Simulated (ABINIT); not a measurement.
**AgI (F-43m): how ε∞ follows the gap**

The empty bands of AgI (F-43m) are shifted up rigidly by Δ, and ε∞ is computed for each shift.

It takes space group F-43m (No. 216, cubic). Conventional cell: a = 6.473 Å, b = 6.473 Å, c = 6.473 Å, α = 90.00°, β = 90.00°, γ = 90.00°. Around I on site c lie 4 Ag at 2.80 Å. Ag on site a is surrounded by 4 I at 2.80 Å.

Method: ABINIT 10.8.3, PBE, independent particles, k-mesh 9×9×9, Lorentzian half width 0.04 eV.

Launch of the response step: `optic optic.abi`. The series took 2.1 min in all, its band step included, on 4 threads of Intel(R) Xeon(R) Processor @ 2.70GHz, with other jobs on the host.

```tsv
Δ (eV)	ε∞
0.00	5.688
0.40	5.322
0.80	?
1.20	4.771
1.60	4.555
2.00	4.365
```

With one effective transition at E₀ and fixed dipole strength, ε∞ − 1 = A/(E₀ + Δ), so 1/(ε∞ − 1) is linear in Δ.

Working, on the rows shown:

| x = Δ (eV) | y = 1/(ε∞ − 1) |
| --- | --- |
| 0 | 0.213311 |
| 0.4 | 0.231374 |
| 1.2 | 0.265182 |
| 1.6 | 0.281294 |
| 2 | 0.297177 |

Means: x̄ = 1.04, ȳ = 0.25767. Σ(x − x̄)(y − ȳ) = 0.1153, Σ(x − x̄)² = 2.752. Slope = 0.1153 / 2.752 = 0.0419; intercept = ȳ − slope · x̄ = 0.21409. Turned back into ε∞, the line misses the rows shown by at most 0.017.

Predict the last column of the withheld row from the fit.

At x = 0.8 the line gives y = 0.24761, that is 5.039. The run gave 5.023, so the interpolation is off by 0.016, 1.2 % of the range in the table.

Refitted with all rows, the slope is 0.04184 and the intercept 0.21432. These give E₀ = intercept/slope = 5.1 eV, far above the least direct gap of 1.34 eV: most of the screening comes from transitions well over the edge. Over the first step ε∞ falls by 16 % per eV. The cell comes from an older database entry, whose edges can be off by a per cent or so. Excitons are left out and so are local fields; PBE gaps are as a rule too small. The values come from a sum over the points of one k-mesh and carry its error, which grows as the direct gap shrinks. Spin-orbit coupling is left out.

[Logs are printed without paths, hosts, clocks, repeated set-up lines and the standing remarks that a program may print on its own settings, such as how far it seeks lower states.]
